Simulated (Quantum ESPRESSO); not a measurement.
# AgCl (Cmcm): the Cl K absorption edge, part 2 of 3

Aim: the near-edge shape at the Cl K edge of AgCl (Cmcm), and what the core hole does to it.

Quantum ESPRESSO 7.5; X-ray absorption near-edge structure, plane-wave PAW PBEsol, one-electron final states by a Lanczos continued fraction.

So far. Step 2 (The field without a hole): The mesh shows no gap, so the system is treated as a metal and the core electron is put at the Fermi level (neutral cell). Step 3 (Spectrum without a core hole, Cl atom 3): Main maxima below 24 eV (height): 2.7 eV (1.54), 8.4 eV (2.47), 12.7 eV (0.70), 18.7 eV (1.41) and 21.9 eV (1.20). A K edge sees empty p states on the absorber.

## (6) The atom with a core hole

Level of this step: all-electron atom with a core hole and its PAW potential, PBEsol, scalar-relativistic (Quantum ESPRESSO).

The frozen core must hold the hole, so the absorber gets a data set of its own.

File Cl.pbesol-nl-kjpaw-1sch.ld1.in:

```
&input
   title='Cl', zed=17., rel=1, iswitch=3, dft='PBESOL',
   config='1s1 2s2 2p6 3s2 3p6 3d-1'
/
&inputp
   file_pseudopw='Cl.pbesol-nl-kjpaw-1sch.UPF', author='',
   lpaw=.true.,
   pseudotype=3,
   lloc=2,
   which_augfun='PSQ',
   rmatch_augfun_nc=.true.,
   nlcc=.true.,
   new_core_ps=.true.,
   rcore=1.3,
   tm=.true.,
   zval=8,
   lgipaw_reconstruction=.true., use_paw_as_gipaw=.true.
/
5
3S  1  0  2.00  0.00  1.20  1.30  0.0
3S  1  0  0.00  6.20  1.20  1.30  0.0
3P  2  1  6.00  0.00  1.30  1.60  0.0
3P  2  1  0.00  3.20  1.30  1.60  0.0
3D  3  2  0.00  1.50  1.10  1.10  0.0
```

The run is started by

```sh
ld1.x < Cl.pbesol-nl-kjpaw-1sch.ld1.in > Cl.pbesol-nl-kjpaw-1sch.ld1.out
```

What it wrote:

```text
     [... banner and references ...]
PAW data will be used for GIPAW calculation
     --------------------------- All-electron run ----------------------------

     Cl
     scalar relativistic calculation

     atomic number is 17.00
     dft =PBESOL   lsd =0 sic =0 latt =0  beta=0.20 tr2=1.0E-14
     Exchange-correlation= PBESOL
                           (   1   4  10   8   0   0   0)
     mesh =1157 r(mesh) = 101.16842 a.u. xmin = -7.00 dx = 0.01250
     1 Ry =  13.60569312 eV, c = 137.03599908

     n l     nl                  e(Ry)          e(Ha)          e(eV)
     1 0     1S 1( 1.00)      -214.8373      -107.4187     -2923.0108
     2 0     2S 1( 2.00)       -20.9697       -10.4849      -285.3075
     2 1     2P 1( 6.00)       -16.9048        -8.4524      -230.0013
[...]
final scf error:  9.9E-15 reached in  22 iterations

     Etot =    -713.803486 Ry,    -356.901743 Ha,   -9711.791180 eV

     Ekin =     716.045379 Ry,     358.022689 Ha,    9742.293683 eV
     Encl =   -1745.460938 Ry,    -872.730469 Ha,  -23748.205875 eV
     Eh   =     361.818087 Ry,     180.909044 Ha,    4922.785864 eV
     Exc  =     -46.206014 Ry,     -23.103007 Ha,    -628.664852 eV

     normalization and overlap integrals

     s(1S/1S) =  1.000000  <r> =   0.0895  <r2> =    0.0107  r(max) =   0.0588
     s(1S/2S) = -0.001304
     s(1S/3S) = -0.000421
     s(2S/2S) =  1.000000  <r> =   0.4246  <r2> =    0.2139  r(max) =   0.3471
     s(2S/3S) = -0.000230
     s(2P/2P) =  1.000000  <r> =   0.3785  <r2> =    0.1778  r(max) =   0.2842
     s(2P/3P) = -0.000171
     s(3S/3S) =  1.000000  <r> =   1.4369  <r2> =    2.4055  r(max) =   1.1964
     s(3P/3P) =  1.000000  <r> =   1.6603  <r2> =    3.3259  r(max) =   1.2895

[...]
final scf error:  9.9E-15 reached in  22 iterations

     Etot =    -713.803486 Ry,    -356.901743 Ha,   -9711.791180 eV

     Ekin =     716.045379 Ry,     358.022689 Ha,    9742.293683 eV
     Encl =   -1745.460938 Ry,    -872.730469 Ha,  -23748.205875 eV
     Eh   =     361.818087 Ry,     180.909044 Ha,    4922.785864 eV
     Exc  =     -46.206014 Ry,     -23.103007 Ha,    -628.664852 eV

     normalization and overlap integrals

     s(1S/1S) =  1.000000  <r> =   0.0895  <r2> =    0.0107  r(max) =   0.0588
     s(1S/2S) = -0.001304
     s(1S/3S) = -0.000421
     s(2S/2S) =  1.000000  <r> =   0.4246  <r2> =    0.2139  r(max) =   0.3471
     s(2S/3S) = -0.000230
     s(2P/2P) =  1.000000  <r> =   0.3785  <r2> =    0.1778  r(max) =   0.2842
     s(2P/3P) = -0.000171
     s(3S/3S) =  1.000000  <r> =   1.4369  <r2> =    2.4055  r(max) =   1.1964
     s(3P/3P) =  1.000000  <r> =   1.6603  <r2> =    3.3259  r(max) =   1.2895

     ------------------------ End of All-electron run ------------------------

     ---------------------- Testing the pseudopotential ----------------------

     Cl
     scalar relativistic calculation

     atomic number is 17.00   valence charge is  8.00
     dft = SLA  PW   PSX  PSC   lsd =0 sic =0 latt =0  beta=0.20 tr2=1.0E-14
     mesh =1157 r(mesh) = 101.16842 xmin = -7.00 dx = 0.01250

     n l     nl             e AE (Ry)        e PS (Ry)    De AE-PS (Ry)
     1 0     3S   1( 2.00)       -1.69873       -1.69875        0.00002
     2 1     3P   1( 6.00)       -0.76032       -0.76033        0.00001

     eps = 7.9E-15  iter =  6

     Etot =    -713.803486 Ry,    -356.901743 Ha,   -9711.791180 eV
     Etotps =   -79.532717 Ry,     -39.766359 Ha,   -1082.097743 eV

     Ekin =      52.332043 Ry,      26.166022 Ha,     712.013720 eV
     Encl =    -121.946996 Ry,     -60.973498 Ha,   -1659.173402 eV
     Ehrt =      36.288244 Ry,      18.144122 Ha,     493.726706 eV
     Ecxc =     -46.206008 Ry,     -23.103004 Ha,    -628.664767 eV
     (Ecc =      -0.394436 Ry,      -0.197218 Ha,      -5.366578 eV)

     ---------------------- End of pseudopotential test ----------------------
```

The job ended after 0.79 s (1 MPI rank of Intel Xeon Platinum 8488C (Sapphire Rapids), shared host; peak memory 0.13 GiB).

Removing the core electron and adding it to the valence shell costs the free atom 2825.6 eV.

## (7) Supercell with XCH, Cl atom 3

The holes are 5.4 Å apart. The excited electron is kept in the cell, where it fills the lowest empty states and screens the hole.

File scf.in:

```
&control
   calculation='scf', prefix='x', pseudo_dir='../pp', outdir='tmp', tprnfor=.true.
/
&system
   ibrav=0, nat=8, ntyp=3, nbnd=45
   ecutwfc=51, ecutrho=290
   occupations='smearing', smearing='mv', degauss=0.015
/
&electrons
   conv_thr=8.0e-08, electron_maxstep=120
   mixing_beta=0.5
/
ATOMIC_SPECIES
Ag 1.0 Ag.pbesol-n-kjpaw.UPF
Cl0 1.0 Cl.pbesol-nl-kjpaw-1sch.UPF
Cl 1.0 Cl.pbesol-nl-kjpaw.UPF
CELL_PARAMETERS angstrom
  3.74181941 0.00000000 3.92403735
  -3.74181941 0.00000000 3.92403735
  1.87090970 -5.55659524 0.00000000
ATOMIC_POSITIONS crystal
Ag   0.32327770 0.92672230 0.20688920
Ag   0.82327770 0.42672230 0.20688920
Ag   0.67672230 0.07327770 0.79311080
Ag   0.17672230 0.57327770 0.79311080
Cl0  0.80772436 0.94227564 0.26910254
Cl   0.30772437 0.44227564 0.26910254
Cl   0.19227564 0.05772436 0.73089746
Cl   0.69227564 0.55772436 0.73089746
K_POINTS automatic
5 5 5 0 0 0
```

The run is started by

```sh
OMP_NUM_THREADS=1 mpirun --oversubscribe --bind-to none -np 4 pw.x -nk 4 -in scf.in > scf.out
```

What it wrote:

```text
     [... banner and references ...]
[banner, memory and clock lines left out]
using ibrav=0 with symmetry is DISCOURAGED, use correct ibrav instead

     G-vector sticks info

     bravais-lattice index     =            0
     lattice parameter (alat)  =      10.2463  a.u.
     unit-cell volume          =    1101.1623 (a.u.)^3
     number of atoms/cell      =            8
     number of atomic types    =            3
     number of electrons       =        73.00
     number of Kohn-Sham states=           45
     kinetic-energy cutoff     =      51.0000  Ry
     charge density cutoff     =     290.0000  Ry
     scf convergence threshold =      8.0E-08
     mixing beta               =       0.5000
     number of iterations used =            8  plain     mixing
     Exchange-correlation= SLA  PW   PSX  PSC
                           (   1   4  10   8   0   0   0)

     celldm(1)=  10.246304  celldm(2)=   0.000000  celldm(3)=   0.000000
     celldm(4)=   0.000000  celldm(5)=   0.000000  celldm(6)=   0.000000

     crystal axes: (cart. coord. in units of alat)
               a(1) = (   0.690104   0.000000   0.723710 )
               a(2) = (  -0.690104   0.000000   0.723710 )
               a(3) = (   0.345052  -1.024803   0.000000 )

     reciprocal axes: (cart. coord. in units 2 pi/alat)
               b(1) = (  0.724529  0.243949  0.690884 )
               b(2) = ( -0.724529 -0.243949  0.690884 )
               b(3) = (  0.000000 -0.975797  0.000000 )

     PseudoPot. #1 for Ag:     Pseudo is Projector augmented-wave + core cor, Zval = 11.0

     PseudoPot. #2 for Cl:     Pseudo is Projector augmented-wave + core cor, Zval =  8.0

[...]
iteration #  8     ecut=    51.00 Ry     beta= 0.50
     Davidson diagonalization with overlap
     ethr =  1.09E-09,  avg # of iterations =  2.0

     End of self-consistent calculation

          k = 0.0000 0.0000 0.0000 (  6739 PWs)   bands (ev):

   -12.6307  -7.9974  -7.5522  -7.5036  -0.2339  -0.1965  -0.0698   2.7137
     2.7173   2.9712   3.2368   3.4113   3.4754   3.6161   3.8170   3.8970
     3.9306   4.0174   4.0754   4.1125   4.2334   4.3030   4.4511   4.4625
     4.4920   4.5116   4.6588   4.7150   4.7528   4.8274   4.9050   4.9453
     5.1997   5.3551   5.3720   5.4422   6.9294   9.4136   9.4672   9.7740
    13.5923  14.0261  14.0846  14.8762  14.9202

     [... bands of 38 further k-points ...]

     the Fermi energy is     9.1365 ev

!    total energy              =   -1714.16746894 Ry
     total all-electron energy =    -45987.598977 Ry
     estimated scf accuracy    <       0.00000004 Ry
     smearing contrib. (-TS)   =      -0.00074359 Ry
     internal energy E=F+TS    =   -1714.16672535 Ry

     The total energy is F=E-TS. E is the sum of the following terms:
     one-electron contribution =     -45.78945770 Ry
     hartree contribution      =      95.89277318 Ry
     xc contribution           =    -116.83952154 Ry
     ewald contribution        =    -375.22750154 Ry
     one-center paw contrib.   =   -1272.20301775 Ry

     convergence has been achieved in   8 iterations

     Forces acting on atoms (cartesian axes, Ry/au):

     atom    1 type  1   force =    -0.00012362    0.01178345   -0.00013002
     atom    2 type  1   force =    -0.00012362    0.01178345    0.00013002
     atom    3 type  1   force =    -0.00368475   -0.02105793   -0.00000000
[...]
atom    7 type  3   force =     0.00032670    0.00949055   -0.00288327
     atom    8 type  3   force =     0.00032670    0.00949055    0.00288327

     Total force =     0.035311     Total SCF correction =     0.000327

     XML data file, charge density, pseudopotentials, collected wavefunctions
```

Run time: 50 s. Hardware: 4 MPI ranks; peak memory 0.25 GiB.

Energy with the hole: -625693.159 eV, cores included.

## (8) Spectrum with XCH, Cl atom 3

The Lanczos recursion gives the spectrum without computing empty bands; each polarisation needs a run of its own on the full k mesh. xe0 is set between filled and empty states, and states below it are cut, here at the Fermi level, which holds the excited electron. The file of filecore holds the core orbital, taken from the hole-free data set.

File xspectra.in:

```
&input_xspectra
   calculation='xanes_dipole', edge='K'
   prefix='x', outdir='tmp', xiabs=2, xe0=9.1365
   xonly_plot=.false., x_save_file='xanes.sav'
   xniter=3000, xcheck_conv=20, xerror=0.005
   xcoordcrys=.false., xepsilon(1)=1, xepsilon(2)=0, xepsilon(3)=0
/
&plot
   xnepoint=413, xemin=-10, xemax=45, terminator=.true., cut_occ_states=.true.
   xgamma=0.4
/
&pseudos
   filecore='../Cl.wfc'
/
&cut_occ
   cut_desmooth=0.1, cut_stepl=0.05, cut_stepu=0.05, cut_ierror=1e-5
/
6 6 6 0 0 0
```

xspectra_1.in, as its differences from xspectra.in of step 8:

```diff
@@ -5,3 +5,3 @@
    xniter=3000, xcheck_conv=20, xerror=0.005
-   xcoordcrys=.false., xepsilon(1)=1, xepsilon(2)=0, xepsilon(3)=0
+   xcoordcrys=.false., xepsilon(1)=0, xepsilon(2)=1, xepsilon(3)=0
 /
```

xspectra_2.in, as its differences from xspectra_1.in of step 8:

```diff
@@ -5,3 +5,3 @@
    xniter=3000, xcheck_conv=20, xerror=0.005
-   xcoordcrys=.false., xepsilon(1)=0, xepsilon(2)=1, xepsilon(3)=0
+   xcoordcrys=.false., xepsilon(1)=0, xepsilon(2)=0, xepsilon(3)=1
 /
```

The run is started by

```sh
OMP_NUM_THREADS=1 mpirun --oversubscribe --bind-to none -np 4 xspectra.x -nk 4 -in xspectra.in > xspectra.out
```

What it wrote:

```text
     [... banner and references ...]
Reading input_file

     calculation: xanes_dipole

     xepsilon  [cartesian coordinates]:   1.000000   0.000000   0.000000

     xonly_plot: FALSE
        => complete calculation: Lanczos + spectrum plot

     filecore (core-wavefunction file): ../Cl.wfc

     main plot parameters:
        cut_occ_states: TRUE
        gamma_mode:  constant
        -> using xgamma [eV]:  0.40
        xemin [eV]: -10.00
        xemax [eV]:  45.00
        xnepoint:  413
        xe0 [eV]:   9.136500 (energy zero read in input file)

     WARNING: variable ef_r is obsolete

                      Reading SCF save directory: x.save

     tmp/x.save/

     Exchange-correlation= PBESOL
                           (   1   4  10   8   0   0   0)

     G-vector sticks info

                           Getting the Fermi energy

     From SCF save directory:
        ehomo [eV]:    9.4843 (highest occupied level)
        elumo [eV]:    9.5256 (lowest occupied level)
        ef    [eV]:    9.4843

     -> ef (in eV) will be written in x_save_file

                           Energy zero of the spectrum

     -> ef will NOT be used as energy zero of the spectrum
       (because xe0 read in input file)

     G-vector sticks info

     bravais-lattice index     =            0
     lattice parameter (alat)  =      10.2463  a.u.
     unit-cell volume          =    1101.1623 (a.u.)^3
     number of atoms/cell      =            8
     number of atomic types    =            3
     number of electrons       =        73.00
     number of Kohn-Sham states=           45
     kinetic-energy cutoff     =      51.0000  Ry
     charge density cutoff     =     290.0000  Ry
     Exchange-correlation= PBESOL
                           (   1   4  10   8   0   0   0)

     celldm(1)=  10.246304  celldm(2)=   0.000000  celldm(3)=   0.000000
     celldm(4)=   0.000000  celldm(5)=   0.000000  celldm(6)=   0.000000

     crystal axes: (cart. coord. in units of alat)
               a(1) = (   0.690104   0.000000   0.723710 )
               a(2) = (  -0.690104   0.000000   0.723710 )
               a(3) = (   0.345052  -1.024803   0.000000 )

     reciprocal axes: (cart. coord. in units 2 pi/alat)
               b(1) = (  0.724529  0.243949  0.690884 )
               b(2) = ( -0.724529 -0.243949  0.690884 )
               b(3) = (  0.000000 -0.975797  0.000000 )

     PseudoPot. #1 for Ag:     Pseudo is Projector augmented-wave + core cor, Zval = 11.0

     PseudoPot. #2 for Cl:     Pseudo is Projector augmented-wave + core cor, Zval =  8.0

     PseudoPot. #3 for Cl:     Pseudo is Projector augmented-wave + core cor, Zval =  7.0

     atomic species   valence    mass     pseudopotential
     Ag               11.00     1.00000     Ag( 1.00)
     Cl0               8.00     1.00000     Cl( 1.00)
     Cl                7.00     1.00000     Cl( 1.00)

      2 Sym. Ops. (no inversion) found

   Cartesian axes

     site n.     atom                  positions (alat units)
         1        Ag     tau(   1) = (  -0.3450519  -0.2120207   0.9046379  )
         2        Ag     tau(   2) = (   0.3450519  -0.2120207   0.9046379  )
         3        Ag     tau(   3) = (   0.6901039  -0.8127824   0.5427827  )
         4        Ag     tau(   4) = (  -0.0000000  -0.8127824   0.5427827  )
         5        Cl0    tau(   5) = (  -0.0000000  -0.2757771   1.2664931  )
         6        Cl     tau(   6) = (  -0.0000000  -0.2757771   0.5427828  )
         7        Cl     tau(   7) = (   0.3450519  -0.7490259   0.1809276  )
         8        Cl     tau(   8) = (   0.3450519  -0.7490259   0.9046379  )

     number of k points=   216  Marzari-Vanderbilt smearing, width (Ry)=  0.0150

     Number of k-points >= 100: set verbosity='high' to print them.

     Dense  grid:    91799 G-vectors     FFT dimensions: (  60,  60,  64)

     Smooth grid:    54163 G-vectors     FFT dimensions: (  48,  48,  54)

     The potential is recalculated from file :
     tmp/x.save/charge-density

     Starting wfcs are   52 atomic wfcs
     Checking if some PAW data can be deallocated...

               Reading core wavefunction file for the absorbing atom

     ../Cl.wfc successfully read

                              Attributing the PAW radii
                     for the absorbing atom [units: Bohr radius]

        PAW proj 1: r_paw(l= 0)= 1.95  (1.5*r_cut)
        PAW proj 2: r_paw(l= 0)= 1.95  (1.5*r_cut)
        PAW proj 3: r_paw(l= 1)= 2.40  (1.5*r_cut)
        PAW proj 4: r_paw(l= 1)= 2.40  (1.5*r_cut)

        NB: The calculation will not necessary use all these r_paw values.
            - For a edge in the electric-dipole approximation,
              only the r_paw(l=1) values are used.
            - For a K edge in the electric-quadrupole approximation,
              only the r_paw(l=2) values are used.

            - For a L2 or L3 edge in the electric-quadrupole approximation,

              all projectors (s, p and d) are used.

                          Starting XANES calculation
                     in the electric dipole approximation

     Method of calculation based on the Lanczos recursion algorithm
        - STEP 1: Construction of a kpoint-dependent Lanczos basis,
          in which the Hamiltonian is tridiagonal (each 'iter'
          corresponds to the calculation of one more Lanczos vector)
        - STEP 2: Calculation of the cross-section as a continued fraction
          averaged over the k-points.

     ... Begin STEP 1 ...

        Radial transition matrix element(s) used in the calculation of the
        initial vector of the Lanczos basis (|tilde{phi}_abs> normalized)
        | For PAW proj. (l=1) #1: radial matrix element =   0.019000694
        | For PAW proj. (l=1) #2: radial matrix element =   0.026159025

NB: the    54 k-point are not all listed below because npool=  4
        |-------------------------------------------------------------
        ! k-point #     1:  ( 0.0000,  0.0000,  0.0000),  0.0093,   1
        |-------------------------------------------------------------
 okvan= T
        |   Norm of the initial Lanczos vector: 0.17897444E-01
        |   Estimated error at iter     20:   1.00597878
        |   Estimated error at iter     40:   0.10799321
        |   Estimated error at iter     60:   0.15584825
        |   Estimated error at iter     80:   0.12851287
        |   Estimated error at iter    100:   0.08896950
[...]
!   => CONVERGED at iter    340 with error=  0.00244270
        |-------------------------------------------------------------
        ! k-point #     2:  ( 0.0000, -0.1626,  0.0000),  0.0093,   1
        |-------------------------------------------------------------
 okvan= T
        |   Norm of the initial Lanczos vector: 0.17899579E-01
[...]
!   => CONVERGED at iter    400 with error=  0.00125589
        |-------------------------------------------------------------
     [... 51 further k-points ...]
        ! k-point #    54:  (-0.1208, -0.8538,  0.3454),  0.0093,   1
        |-------------------------------------------------------------
 okvan= T
        |   Norm of the initial Lanczos vector: 0.17898491E-01
[...]
|   Estimated error at iter    300:   0.01023676
        |   Estimated error at iter    320:   0.01751853
        |   Estimated error at iter    340:   0.01015099
        !   => CONVERGED at iter    360 with error=  0.00352999

     Results of STEP 1 successfully written in x_save_file
     x_save_file name:
     ->  xanes.sav
     x_save_file version:  2

     ... End STEP 1 ...

     ... Begin STEP 2 ...

     The spectrum is calculated using the following parameters:
        xe0 [eV]:    9.1365
        the occupied states are elimintate from the spectrum
        xemin [eV]: -10.00
        xemax [eV]:  45.00
        xnepoint:  413
        constant broadening parameter [eV]:    0.400
        Core level energy [eV]:  -2822.
         (from electron binding energy of neutral atoms in X-ray data booklet)

     Cross-section successfully written in xanes.dat

     ... End STEP 2 ...

                                END JOB XSpectra
```

Wall time 4.9 min (4 MPI ranks); peak memory 0.15 GiB; 20 min of CPU time.

The Cl K spectrum, Cl atom 3, excited-electron core hole (neutral cell) (energy from the energy zero of the input (xe0, at the border of filled and empty states); intensity scaled to a mean of 1 over the first 20 eV; the points at xe0, where the cut of filled states can leave a spike, are interpolated; polarised curves are means over the symmetry-equivalent atoms):

```tsv
E (eV)	isotropic	ε ∥ x	ε ∥ y	ε ∥ z
-2.00	0.07	0.08	0.05	0.07
-1.25	0.10	0.14	0.07	0.10
-0.50	0.23	0.34	0.14	0.22
0.25	0.80	1.31	0.41	0.69
1.00	0.81	0.97	0.60	0.85
1.75	0.72	0.55	0.61	0.99
2.50	0.70	0.52	0.61	0.98
3.25	0.91	0.72	0.91	1.10
4.00	1.34	1.17	1.47	1.36
4.75	1.72	1.68	1.50	2.00
5.50	2.07	2.30	1.29	2.61
6.25	1.61	1.90	1.26	1.65
7.00	0.81	0.94	0.88	0.60
7.75	0.46	0.51	0.54	0.34
8.50	0.43	0.44	0.52	0.34
9.25	0.46	0.53	0.48	0.37
10.00	0.51	0.57	0.55	0.41
10.75	0.62	0.59	0.72	0.56
11.50	0.62	0.47	0.72	0.68
12.25	0.68	0.51	0.84	0.70
13.00	0.67	0.59	0.69	0.73
13.75	0.88	0.80	0.83	0.99
14.50	1.10	1.11	1.01	1.20
15.25	1.33	1.34	1.46	1.19
16.00	1.44	1.53	1.64	1.16
16.75	1.40	1.44	1.70	1.07
17.50	1.26	1.20	1.48	1.10
18.25	1.20	1.04	1.48	1.08
19.00	1.20	1.09	1.34	1.15
19.75	1.20	1.08	1.38	1.14
20.50	1.17	1.17	1.29	1.04
21.25	1.03	1.11	1.09	0.90
22.00	1.03	1.09	1.00	1.01
22.75	0.99	0.96	0.99	1.04
23.50	1.07	1.03	0.96	1.23
24.25	1.23	1.19	1.03	1.45
25.00	1.28	1.23	1.02	1.58
25.75	1.50	1.51	1.00	1.98
26.50	1.57	1.87	1.08	1.75
27.25	1.37	1.52	1.10	1.50
28.00	1.18	1.32	1.00	1.21
28.75	1.09	1.34	0.94	0.98
29.50	1.08	1.06	1.17	1.01
30.25	1.07	0.98	1.14	1.08
31.00	1.09	1.04	1.08	1.14
31.75	1.08	1.01	1.07	1.16
```

Main maxima below 24 eV (height): 0.5 eV (0.95), 5.6 eV (2.10), 15.9 eV (1.45) and 19.4 eV (1.23). 

The total-energy difference is 2831.28 eV. One term is added: -17.92 eV, since the hole is spin-paired here and a spin-polarised one costs that much less in the free atom (computed apart). The photon energy is then 2813.36 eV. The functional leaves an error in such absolute values: in the free atom PBEsol prices this hole 4.7 eV below PBE (computed apart), and PBE is itself good to a few eV.

[end of part 2 of 3]

[Banner, clock and machine lines of the logs are left out without a mark of their own.]

[Logs are printed without paths, hosts, clocks, repeated set-up lines and the standing remarks that a program may print on its own settings, such as how far it seeks lower states.]

[Hosts, paths, dates, database ids (printed as entryN), source tags and the programs' standing remarks are cut or masked in the printed files.]

[Lists of maxima count a maximum above −3 eV only where it reaches 4 % of the highest in the window and stands out from its surroundings by 2 % of it (1.5 % where it reaches 55 %); shoulders and weaker maxima are passed over, and of the rest the first, up to two pre-edge ones and the few strongest are named.]
